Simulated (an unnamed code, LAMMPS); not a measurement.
## Relaxing glassy CaAl2SiO6 (110 atoms)

Aim: bring glassy CaAl2SiO6 (110 atoms) to a nearby minimum of the energy and see what moves.

Calculated with the unnamed code; Kohn-Sham DFT, PBE, PAW (set soft_2), plane waves.

Measured values to set the calculation against. A Ca0.33Al0.67Si0.33O2 glass plate was measured by high-energy x-ray diffraction at 20 K and the Si-O distance was fitted in the PDF (“Polyhedral units and network connectivity in calcium aluminosilicate glasses from high-energy x-ray diffraction”, 2000, arxiv:cond-mat/0007490): nearest Si–O distance 1.6 Å; nearest Al–O distance 1.75 Å; number of O about Al 3.95; nearest Ca–O distance 2.34 Å; number of O about Ca 5.3.

## 1. Set-up

The cell holds 110 atoms: 22 Al, 11 Ca, 66 O and 11 Si. Its edges and angles: a = 11.054 Å, b = 11.054 Å, c = 11.054 Å, α = 90.0°, β = 90.0°, γ = 90.0°. 110 atoms (22 Al, 11 Ca, 66 O, 11 Si) placed at random at 2.9 g/cm³, melted at 4500 K for 20 ps at fixed volume with the Morse and Coulomb pair potential with partial charges (Pedone, Malavasi, Menziani, Cormack and Segre, J. Phys. Chem. B 110, 11780 (2006)). Quenched from 4500 K to 300 K at 10 K/ps and fixed volume, held 20 ps at zero pressure.

Before any run, some limits are plain. The quench rate of 10 K/ps is many orders above laboratory rates, so the cell is likely richer in defects and strain than a real sample. The starting topology of bonds comes from the classical model. Only the Γ point is sampled, in a cell whose shortest periodic width is 11 Å.

## 2. Making the structure

A classical potential supplies the starting structure, since it reaches far longer times than DFT.

This step: classical MD, Morse and Coulomb pair potential with partial charges (Pedone, Malavasi, Menziani, Cormack and Segre, J. Phys. Chem. B 110, 11780 (2006)) (LAMMPS 22 Jul 2025 - Update 4).

The input, in.lmp:

```
# melt-quench of Al22Ca11O66Si11
units metal
atom_style charge
boundary p p p
region box block 0 11.1194 0 11.1194 0 11.1194
create_box 4 box
mass 1 26.9815   # Al
mass 2 40.0780   # Ca
mass 3 15.9990   # O
mass 4 28.0850   # Si
create_atoms 1 random 22 847091 NULL overlap 1.5 maxtry 2000
create_atoms 2 random 11 847098 NULL overlap 1.5 maxtry 2000
create_atoms 3 random 66 847105 NULL overlap 1.5 maxtry 2000
create_atoms 4 random 11 847112 NULL overlap 1.5 maxtry 2000
pair_style hybrid/overlay pedone 5.5 coul/long 8.0
pair_coeff * * coul/long
pair_coeff 1 3 pedone 0.361581 1.900442 2.164818 0.9   # Al-O
pair_coeff 2 3 pedone 0.030211 2.241334 2.923245 5   # Ca-O
pair_coeff 3 3 pedone 0.042395 1.379316 3.618701 22   # O-O
pair_coeff 3 4 pedone 0.340554 2.006700 2.100000 1   # Si-O
set type 1 charge 1.8
set type 2 charge 1.2
set type 3 charge -1.2
set type 4 charge 2.4
kspace_style pppm 1.0e-4
neigh_modify delay 0 every 1 check yes
thermo_style custom step time temp pe press density
thermo_modify norm yes
timestep 0.002
thermo 100
min_style cg
minimize 1e-4 1e-4 200 2000
reset_timestep 0
velocity all create 4500 847092 mom yes dist gaussian
# [... 11 lines left out ...]
fix md all nvt temp 4500 300 0.2
run 210000 post no
unfix md
thermo 3333
fix md all npt temp 300 300 0.2 iso 0 0 2
run 10000 post no
unfix md
write_dump all custom glass.dump id type xs ys zs modify sort id
```

The run is started by

```
$ lmp -in in.lmp -log none -nocite
```

Numbers of over 12 decimals in the logs are rounded to 6 here.

Output:

```text
LAMMPS (22 Jul 2025 - Update 4)
Created orthogonal box = (0 0 0) to (11.1194 11.1194 11.1194)
Created 22 atoms
Created 11 atoms
Created 66 atoms
Created 11 atoms
PPPM initialization ...
  G vector (1/distance) = 0.38060271
  grid = 12 12 12
  estimated relative force accuracy = 5.9420136e-05
   Step          Time           Temp          PotEng         Press         Density
         0   0              0             -0.277549       907287.51      2.8979652
        98   0.196          0             -13.472681     -24834.384      2.8979652
Minimization stats:
  Stopping criterion = energy tolerance
  Energy initial, next-to-last, final =
    -0.277549001903052  -13.4714310156472  -13.4726812400418
  Force two-norm initial, final = 344.22744 2.0597888
  Iterations, force evaluations = 98 135
   Step          Time           Temp          PotEng         Press         Density
[... 7 lines left out ...]
      3332   6.664          4615.0337     -12.801432      57653.462      2.8979652
      4998   9.996          4080.1769     -12.80307       81495.453      2.8979652
      6664   13.328         5300.935      -12.821165      66053.016      2.8979652
      8330   16.66          4435.3168     -12.789229      27992.106      2.8979652
      9996   19.992         4401.7509     -12.823238      93154.376      2.8979652
[... 1 line left out ...]
   Step          Time           Temp          PotEng         Press         Density
[... 12 lines left out ...]
   Step          Time           Temp          PotEng         Press         Density
[... 1 line left out ...]
    223311   446.622        289.57116     -13.541168     -3694.0039      2.9582113
    226644   453.288        300.36634     -13.542016     -2405.8983      2.9679666
    229977   459.954        308.57367     -13.538988     -643.83897      2.9834202
    231000   462            263.8475      -13.541565      3562.7356      2.9498663
```

## 3. Single point at the start

A single point comes first, to see the forces before anything moves.

The input, input.yaml:

```yaml
crystal:
  lattice:
    - [11.0538, 0.0, 0.0]
    - [0.0, 11.0538, 0.0]
    - [0.0, 0.0, 11.0538]
  atoms:
    - { symbol: Al, position: [0.20535, 0.29945, 0.41828] }
    - { symbol: Al, position: [0.07826, 0.80417, 0.52881] }
    - { symbol: Al, position: [0.96954, 0.86503, 0.77086] }
    - { symbol: Al, position: [0.59691, 0.12986, 0.86326] }
    - { symbol: Al, position: [0.0623, 0.74933, 0.08884] }
    - { symbol: Al, position: [0.78206, 0.23421, 0.02718] }
    - { symbol: Al, position: [0.86517, 0.94043, 0.20275] }
    - { symbol: Al, position: [0.26389, 0.51285, 0.78947] }
    - { symbol: Al, position: [0.14123, 0.02064, 0.07024] }
    - { symbol: Al, position: [0.11188, 0.01733, 0.34208] }
    - { symbol: Al, position: [0.43706, 0.41961, 0.28952] }
    - { symbol: Al, position: [0.46199, 0.97299, 0.49632] }
    - { symbol: Al, position: [0.5363, 0.22196, 0.13858] }
    - { symbol: Al, position: [0.87753, 0.69136, 0.28622] }
    - { symbol: Al, position: [0.96522, 0.18904, 0.20952] }
    - { symbol: Al, position: [0.5703, 0.93736, 0.24076] }
    - { symbol: Al, position: [0.42398, 0.52521, 0.55689] }
    - { symbol: Al, position: [0.91274, 0.10571, 0.53234] }
    - { symbol: Al, position: [0.20247, 0.25511, 0.72106] }
    - { symbol: Al, position: [0.19748, 0.03286, 0.58552] }
    - { symbol: Al, position: [0.2277, 0.78707, 0.75486] }
    - { symbol: Al, position: [0.11744, 0.49839, 0.53699] }
    - { symbol: Ca, position: [0.30543, 0.80381, 0.27785] }
    - { symbol: Ca, position: [0.71524, 0.62552, 0.89052] }
    - { symbol: Ca, position: [0.42759, 0.20546, 0.59715] }
    - { symbol: Ca, position: [0.75653, 0.4383, 0.23014] }
    - { symbol: Ca, position: [0.91139, 0.38097, 0.80704] }
    - { symbol: Ca, position: [0.71478, 0.13718, 0.36113] }
    - { symbol: Ca, position: [0.50866, 0.41757, 0.97094] }
    - { symbol: Ca, position: [0.64738, 0.62476, 0.44178] }
    - { symbol: Ca, position: [0.39999, 0.72461, 0.9491] }
    - { symbol: Ca, position: [0.35145, 0.13446, 0.27572] }
    - { symbol: Ca, position: [0.2012, 0.28728, 0.00674] }
    - { symbol: O, position: [0.61675, 0.45233, 0.81179] }
    - { symbol: O, position: [0.80372, 0.18967, 0.17502] }
    - { symbol: O, position: [0.59129, 0.22689, 0.74005] }
    - { symbol: O, position: [0.30487, 0.88694, 0.84738] }
    - { symbol: O, position: [0.29524, 0.34527, 0.79604] }
    - { symbol: O, position: [0.4815, 0.88985, 0.36822] }
    - { symbol: O, position: [0.46169, 0.53742, 0.40607] }
    - { symbol: O, position: [0.97008, 0.56319, 0.26182] }
    - { symbol: O, position: [0.30669, 0.03064, 0.47967] }
    - { symbol: O, position: [0.85286, 0.24704, 0.46284] }
    - { symbol: O, position: [0.11103, 0.87306, 0.39784] }
    - { symbol: O, position: [0.70858, 0.79909, 0.0331] }
    - { symbol: O, position: [0.84894, 0.83478, 0.85565] }
    - { symbol: O, position: [0.01781, 0.6479, 0.98872] }
    - { symbol: O, position: [0.54142, 0.10278, 0.47604] }
    - { symbol: O, position: [0.81201, 0.99424, 0.5018] }
    - { symbol: O, position: [0.58362, 0.60045, 0.05567] }
    - { symbol: O, position: [0.48174, 0.89548, 0.62617] }
    - { symbol: O, position: [0.97165, 0.33709, 0.24424] }
    - { symbol: O, position: [0.07941, 0.74592, 0.78743] }
    - { symbol: O, position: [0.96264, 0.04225, 0.28625] }
    - { symbol: O, position: [0.24592, 0.08006, 0.96036] }
    - { symbol: O, position: [0.38732, 0.26066, 0.10618] }
    - { symbol: O, position: [0.83896, 0.97417, 0.05554] }
    - { symbol: O, position: [0.69473, 0.81111, 0.60607] }
    - { symbol: O, position: [0.30836, 0.65901, 0.76931] }
    - { symbol: O, position: [0.09128, 0.64753, 0.52576] }
    - { symbol: O, position: [0.18926, 0.87636, 0.62782] }
    - { symbol: O, position: [0.26634, 0.50396, 0.59569] }
    - { symbol: O, position: [0.13871, 0.44121, 0.37507] }
    - { symbol: O, position: [0.36722, 0.50875, 0.18272] }
    - { symbol: O, position: [0.2107, 0.26437, 0.56601] }
    - { symbol: O, position: [0.982, 0.41432, 0.57395] }
    - { symbol: O, position: [0.30491, 0.52062, 0.96605] }
    - { symbol: O, position: [0.07317, 0.24456, 0.8063] }
    - { symbol: O, position: [0.80956, 0.3858, 0.02827] }
    - { symbol: O, position: [0.72107, 0.93322, 0.27039] }
    - { symbol: O, position: [0.35161, 0.31647, 0.36123] }
    - { symbol: O, position: [0.50766, 0.40485, 0.61556] }
    - { symbol: O, position: [0.61547, 0.22733, 0.99645] }
    - { symbol: O, position: [0.1438, 0.45372, 0.1338] }
    - { symbol: O, position: [0.75465, 0.3719, 0.64198] }
    - { symbol: O, position: [0.57403, 0.75687, 0.80997] }
    - { symbol: O, position: [0.05863, 0.06616, 0.52473] }
    - { symbol: O, position: [0.89166, 0.14986, 0.68361] }
    [... 26 atom lines left out ...]
    - { symbol: Si, position: [0.32314, 0.03083, 0.8503] }
    - { symbol: Si, position: [0.96131, 0.13885, 0.80892] }
    - { symbol: Si, position: [0.05212, 0.44949, 0.24917] }
    - { symbol: Si, position: [0.55603, 0.78193, 0.67526] }
    - { symbol: Si, position: [0.61881, 0.36417, 0.69884] }
    - { symbol: Si, position: [0.84611, 0.37776, 0.5266] }
kpoints:
  mp_grid: { grid: [1, 1, 1] }
hamiltonian:
  xc: pbe
scf:
  occupations: { method: fixed }
output:
  forces: true
  stress: true
  populations: true
  dos:
    method: { smearing: { sigma: 0.08 } }
    de: 0.1
    projected: { site_lists: { Al: [Al], Ca: [Ca], O: [O], Si: [Si] } }
  eigenvalues: true
```

The run is started by

```
$ dft run input.yaml --threads 4 --pin off --max-ram 8192MiB --backend cpu --events-out ev --progress --plain --runs-dir out
```

Output:

```text
Engine: dft, x86_64-unknown-linux-gnu
Pseudopotentials: kind: paw
Pseudopotential: Al, paw, valence charge 3, recommended cutoff 420 eV (normal), Al.paw
Pseudopotential: Ca, paw, valence charge 10, recommended cutoff 420 eV (normal), Ca.paw
Pseudopotential: O, paw, valence charge 6, recommended cutoff 420 eV (normal), O.paw
Pseudopotential: Si, paw, valence charge 4, recommended cutoff 420 eV (normal), Si.paw
[... 5 lines on functional and potentials left out ...]
Crystal: 110 atoms, lattice volume = 1350.625 Å³
Basis set: ecut = 420 eV, 26529 PW (Γ), exchange–correlation on 150×150×150 points (8 copies of the dense FFT grid, shifted against one another)
Bands: 418, of which v1, the nominal top of the filled ones, is band 308 counted from 1 (307 counted from 0)
Symmetry: 1 space group operations
Space group: P1 (ITA 1), of the structure as read, at distance tolerance 1.1e-4 Å
k-points: 1
[... 9 lines on functional and potentials left out ...]
Initial density: superposition of atomic densities (neutral atoms: chi_scale 0, normalization atom), corrected by the library's trained network
Initial wavefunctions: pseudopotential atomic-orbital guess
Functional: x = pbe(κ = 0.804, μ = 0.219515), c = pbe(β = 0.066725)
SCF iter   1: F=—  HF=-76399.672640 eV  |F-HF|=—  |Δ(HF+E_count)|=         —  Δρ=2.05e-3  dr2=6.88e-2  ethr=1.77e-3  ⟨swp⟩=6.0  Hψ=1509  notcnv=0  defer=107
preconditioner: auto → Resta (q_TF=auto, 2.394 Å⁻¹)  ε∞=3.4  [insulator: Δε(μ)=3.270 eV  Ē_g=15.961 eV  n_scr=304 (ndim 8)  ℏωp=24.6 eV  f_vac=0.066  ε∞_Penn≈3.4]
SCF iter   2: F=—  HF=-76399.691254 eV  |F-HF|=—  |Δ(HF+E_count)|=   1.86e-2  Δρ=1.10e-3  dr2=1.74e-2  ethr=1.12e-5  ⟨swp⟩=4.0  Hψ=783  notcnv=0  defer=108
SCF iter   3: F=—  HF=-76399.694962 eV  |F-HF|=—  |Δ(HF+E_count)|=   3.71e-3  Δρ=4.95e-4  dr2=4.75e-3  ethr=2.82e-6  ⟨swp⟩=4.0  Hψ=517  notcnv=0  defer=108
SCF iter   4: F=—  HF=-76399.695342 eV  |F-HF|=—  |Δ(HF+E_count)|=   3.80e-4  Δρ=1.70e-4  dr2=4.06e-4  ethr=7.70e-7  ⟨swp⟩=3.0  Hψ=516  notcnv=0  defer=108
SCF iter   5: F=—  HF=-76399.695374 eV  |F-HF|=—  |Δ(HF+E_count)|=   3.17e-5  Δρ=8.75e-5  dr2=1.00e-4  ethr=6.59e-8  ⟨swp⟩=2.0  Hψ=513  notcnv=0  defer=108
SCF iter   6: F=—  HF=-76399.695406 eV  |F-HF|=—  |Δ(HF+E_count)|=   3.27e-5  Δρ=4.66e-5  dr2=2.54e-5  ethr=1.63e-8  ⟨swp⟩=2.0  Hψ=513  notcnv=0  defer=108
SCF iter   7: F=—  HF=-76399.691580 eV  |F-HF|=—  |Δ(HF+E_count)|=   3.83e-3  Δρ=1.38e-5  dr2=2.41e-6  ethr=4.12e-9  ⟨swp⟩=2.0  Hψ=721  notcnv=0  defer=107
SCF iter   8: F=—  HF=-76399.691581 eV  |F-HF|=—  |Δ(HF+E_count)|=   1.83e-6  Δρ=8.48e-6  dr2=8.19e-7  ethr=3.90e-10  ⟨swp⟩=2.0  Hψ=559  notcnv=0  defer=107
SCF iter   9: F=-76399.691582 eV  HF=-76399.691582 eV  |F-HF|=6.72e-9  |Δ(HF+E_count)|=   1.40e-7  Δρ=2.53e-6  dr2=7.08e-8  ethr=1.62e-11  ⟨swp⟩=18.0  Hψ=3420  notcnv=0
SCF 1 converged in 9 iterations: F = -76399.691582 eV  dr2 = 7.08e-8
  greatest PAW one-centre occupation: 0.995 electrons in one spin orbital (limit 2), on the Ca atom at site 31 (counted from 0), in its partial waves of l = 0
SCF converged after 9 iterations
Free energy (F): -76399.691582 eV
Harris-Foulkes:  -76399.691582 eV  (|F-HF|=6.72e-9)
Internal energy: -76399.691582 eV  (E = F + TS)
E sigma→0 (E₀):  -76399.691582 eV
Fermi energy:    5.710916 eV
--- Per-component energies (eV) ---
  E_band       = -2541.866331
  E_kinetic    = 15949.393992
  E_local      = -37135.440097  (includes V_loc(G=0)·N_el)
  E_nonlocal   = 4371.864365
  E_hartree    = 13446.465414
  E_xc         = -7957.903543
  E_vxc        = -9374.953096  (∫ρ·V_xc dr)
  E_paw        = -35861.884649  (= ΣΔE_a)
  E_vpaw       = -3245.822093  (= ΣTr[D̂ρ^β])
  E_aug_tail   = 0.167598  (compensation charges beyond the density's cutoff)
  E_ewald      = -29212.354663
  E_smearing   = -0.000000  (= −TS)
  E_closure    = 0.000000  (closes the sum)
  Σ components = -76399.691582   (vs F -76399.691582, Δ=0.00e0)
--- Forces (eV/Å), atoms counted from 1 ---
  atom   1  Al     0.15612147    -0.02971132    -1.46598178
  atom   2  Al     0.28711653    -1.88559997     0.61750637
  atom   3  Al     0.32687298     0.00820945    -0.03208134
  atom   4  Al    -0.22067887    -0.82047103     0.46937588
  atom   5  Al     0.13450688     1.28292654     1.03875793
  atom   6  Al     0.22098889     0.37690087    -0.25943350
  atom   7  Al    -0.16193696     0.22974477    -0.05540153
  atom   8  Al    -0.17712668    -2.20136215    -0.42953026
  atom   9  Al     1.14852347     0.64247599     0.39942527
  atom  10  Al    -0.10623334     2.02886165     1.01809715
  atom  11  Al     0.99993076     1.04012997     0.94342678
  atom  12  Al    -0.84999415     0.05942780    -0.78321932
  atom  13  Al    -0.01095548     0.33419082    -0.64184746
  atom  14  Al    -0.05100152    -0.66941141     1.73240739
[...]
atom 109  Si     0.53334193     0.68461612     0.81280944
  atom 110  Si     1.14524158     1.16350786    -0.68524212
  max |Σ_I F_I| component: 8.95e-5 eV/Å
--- Stress (GPa, compression-positive) ---
        7.890824       1.202006       0.296413
        1.202006      10.198102       0.515317
        0.296410       0.515317       9.302843
  P = ⅓ Tr σ = 9.1306 GPa (91.306 kbar)
--- Band table (eV) ---
  k-point 0: bands = ["-34.5374", "-34.4765", "-33.8376", "-33.8291", [... 402 levels ...], "14.4507", "14.4902", "14.5140", "14.5567", "14.5881", "14.6324", "14.6679", "14.7550", "14.8140", "14.8473", "14.8695", "14.9755"]
--- Löwdin populations: 110 sites ---
  site symbol       q [e]
     0     Al      1.7246
     1     Al      1.6762
     2     Al      1.5920
[...]
109     Si      2.3186
  spilling = 0.012014 (of n_electrons = 616.000000)
```

Wall time 11 s (4 threads of Intel Xeon 6975P-C (Granite Rapids), shared host); peak memory 1.9 GiB; 39 s of CPU time.

Numbers from this run:

* free energy: -76399.6916 eV
* free energy per atom: -694.5427 eV/atom
* SCF cycles: 9
* pressure: 9.131 GPa
* r.m.s. force component: 1.046 eV/Å
* longest force: 3.87 eV/Å
* Fermi energy: 5.711 eV
* gap (highest filled to lowest empty level): 3.226 eV
* spilling of the projection: 0.01201

The r.m.s. force component of 1.0 eV/Å and the pressure of 9.1 GPa set the starting point.

Neighbours are counted within 2.33 Å (O-Al), 3.22 Å (O-Ca), 2.12 Å (O-Si).

Length of the force by element and coordination:

| element | coordination | atoms | mean length of the force (eV/Å) | spread | least | most |
| --- | --- | --- | --- | --- | --- | --- |
| Al | all | 22 | 1.50 | 0.645 | 0.286 | 2.80 |
| Al | 4 | 20 | 1.42 | 0.627 | 0.286 | 2.80 |
| Al | 5 | 2 | 2.26 | 0.0113 | 2.25 | 2.27 |
| Ca | all | 11 | 1.15 | 0.367 | 0.750 | 1.98 |
| Ca | 5 | 1 | 0.922 | 0 | 0.922 | 0.922 |
| Ca | 6 | 2 | 1.12 | 0.174 | 0.942 | 1.29 |
| Ca | 7 | 4 | 1.41 | 0.388 | 0.931 | 1.98 |
| Ca | 8 | 4 | 0.972 | 0.302 | 0.750 | 1.48 |
| O | all | 66 | 1.69 | 0.767 | 0.512 | 3.87 |
| O | 2 | 8 | 1.79 | 0.459 | 1.14 | 2.82 |
| O | 3 | 40 | 1.64 | 0.728 | 0.512 | 3.76 |
| O | 4 | 15 | 1.72 | 0.910 | 0.577 | 3.87 |
| O | 5 | 3 | 1.83 | 1.04 | 0.578 | 3.13 |
| Si | all | 11 | 2.17 | 0.873 | 0.756 | 3.43 |

(Continued in part 2 of 3.)

[Logs are printed without paths, hosts, clocks, repeated set-up lines and the standing remarks that a program may print on its own settings, such as how far it seeks lower states.]

[Hosts, paths, dates, database ids (printed as entryN), source tags and the programs' standing remarks are cut or masked in the printed files.]
